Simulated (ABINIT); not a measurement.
A series of runs on Be3N2 (R3m).

```
Be N
1.0
     1.41981    0.81972    4.86622
    -1.41981    0.81972    4.86622
     0.00000   -1.63945    4.86622
Be N
3 2
Direct
  0.85900 0.85900 0.85900
  0.31769 0.31769 0.31769
  0.08881 0.08881 0.08881
  0.20416 0.20416 0.20416
  0.70843 0.70843 0.70843
```

The cell and positions are those that the Materials Project relaxed with its own functionals (PBE, PBE+U or r2SCAN), kept fixed.

One G0W0 run on PBEsol (4×4×4 mesh, 83 bands, screening to 130.6 eV, Godby-Needs plasmon pole) corrected all points of the mesh. The rows give the lowest empty level at some of them and its correction, each set counted from its own valence top. Program: ABINIT 10.8.3.

| k point | PBEsol level (eV) | correction (eV) |
| --- | --- | --- |
| (0.500, 0.500, 0.000) | 2.674 | 1.369 |
| (-0.250, 0.500, 0.250) | 4.624 | 1.537 |
| (0.500, 0.250, 0.000) | 5.457 | 1.631 |
| (-0.250, 0.250, 0.000) | 6.299 | 1.737 |
| (0.250, 0.000, 0.000) | 6.684 | 1.720 |

**Question.** Fit the values against the PBEsol level by a straight line and predict the withheld point, (0.250, 0.250, 0.000) (PBEsol level = 5.932). How good is the prediction?

Least squares: the means are x = 5.147 and y = 1.599 eV; Σ(x − x̄)(y − ȳ) = 0.9553 and Σ(x − x̄)² = 10.18, so the slope is 0.09388.

correction: 1.116 +0.0939 x eV, with an r.m.s. residual of 0.018 eV. It predicts 1.673 eV; the run gave 1.664 eV, a miss of −0.009 eV, 2 % of the range of the series. The prediction is good.

A rigid shift has slope zero. Here the lowest empty band is stretched by 9.4 %, and over these points the correction spans 0.37 eV.

Limits: not at the basis limit.

Wall times in the study that this comes from, which may hold more runs than are used here (ABINIT, PBEsol, Be3N2, 5 atoms, cutoff 38 Ha), all on 4 MPI ranks of Arm Neoverse V2, shared host:

| run | k-mesh | bands | screening cutoff | frequencies | wall time |
| --- | --- | --- | --- | --- | --- |
| SCF | 8×8×8 | – | – | – | 47 s |
| states at fixed density | 4×4×4 | 91 | – | – | 57 s |
| screening | 4×4×4 | 83 | 4.8 Ha | plasmon pole | 54 s |
| G0W0 self-energy | 4×4×4 | 83 | 4.8 Ha | plasmon pole | 1.8 min |

Each time is that of one step. Some steps read the files of earlier runs, which need not all be listed here.

[Paths, hosts, dates, memory and timing lines, banners, echoed tables and standing remarks are left out of the program output.]

[Logs are printed without paths, hosts, clocks, repeated set-up lines and the standing remarks that a program may print on its own settings, such as how far it seeks lower states.]

[Runs of the session that timed out or met a known fault of the program may be left out.]

[Hosts, paths, dates, database ids (printed as entryN), source tags and the programs' standing remarks are cut or masked in the printed files.]

[G0W0 gaps are taken among the corrected bands and points alone; a level outside them can change the order at an edge.]

[Where the unnamed code stands beside ABINIT at settings called matched, ABINIT's density can come from a denser mesh and the files from another edition; pairs whose starting gaps differed by over 0.03 eV were left out, so agreement reads better than it is.]
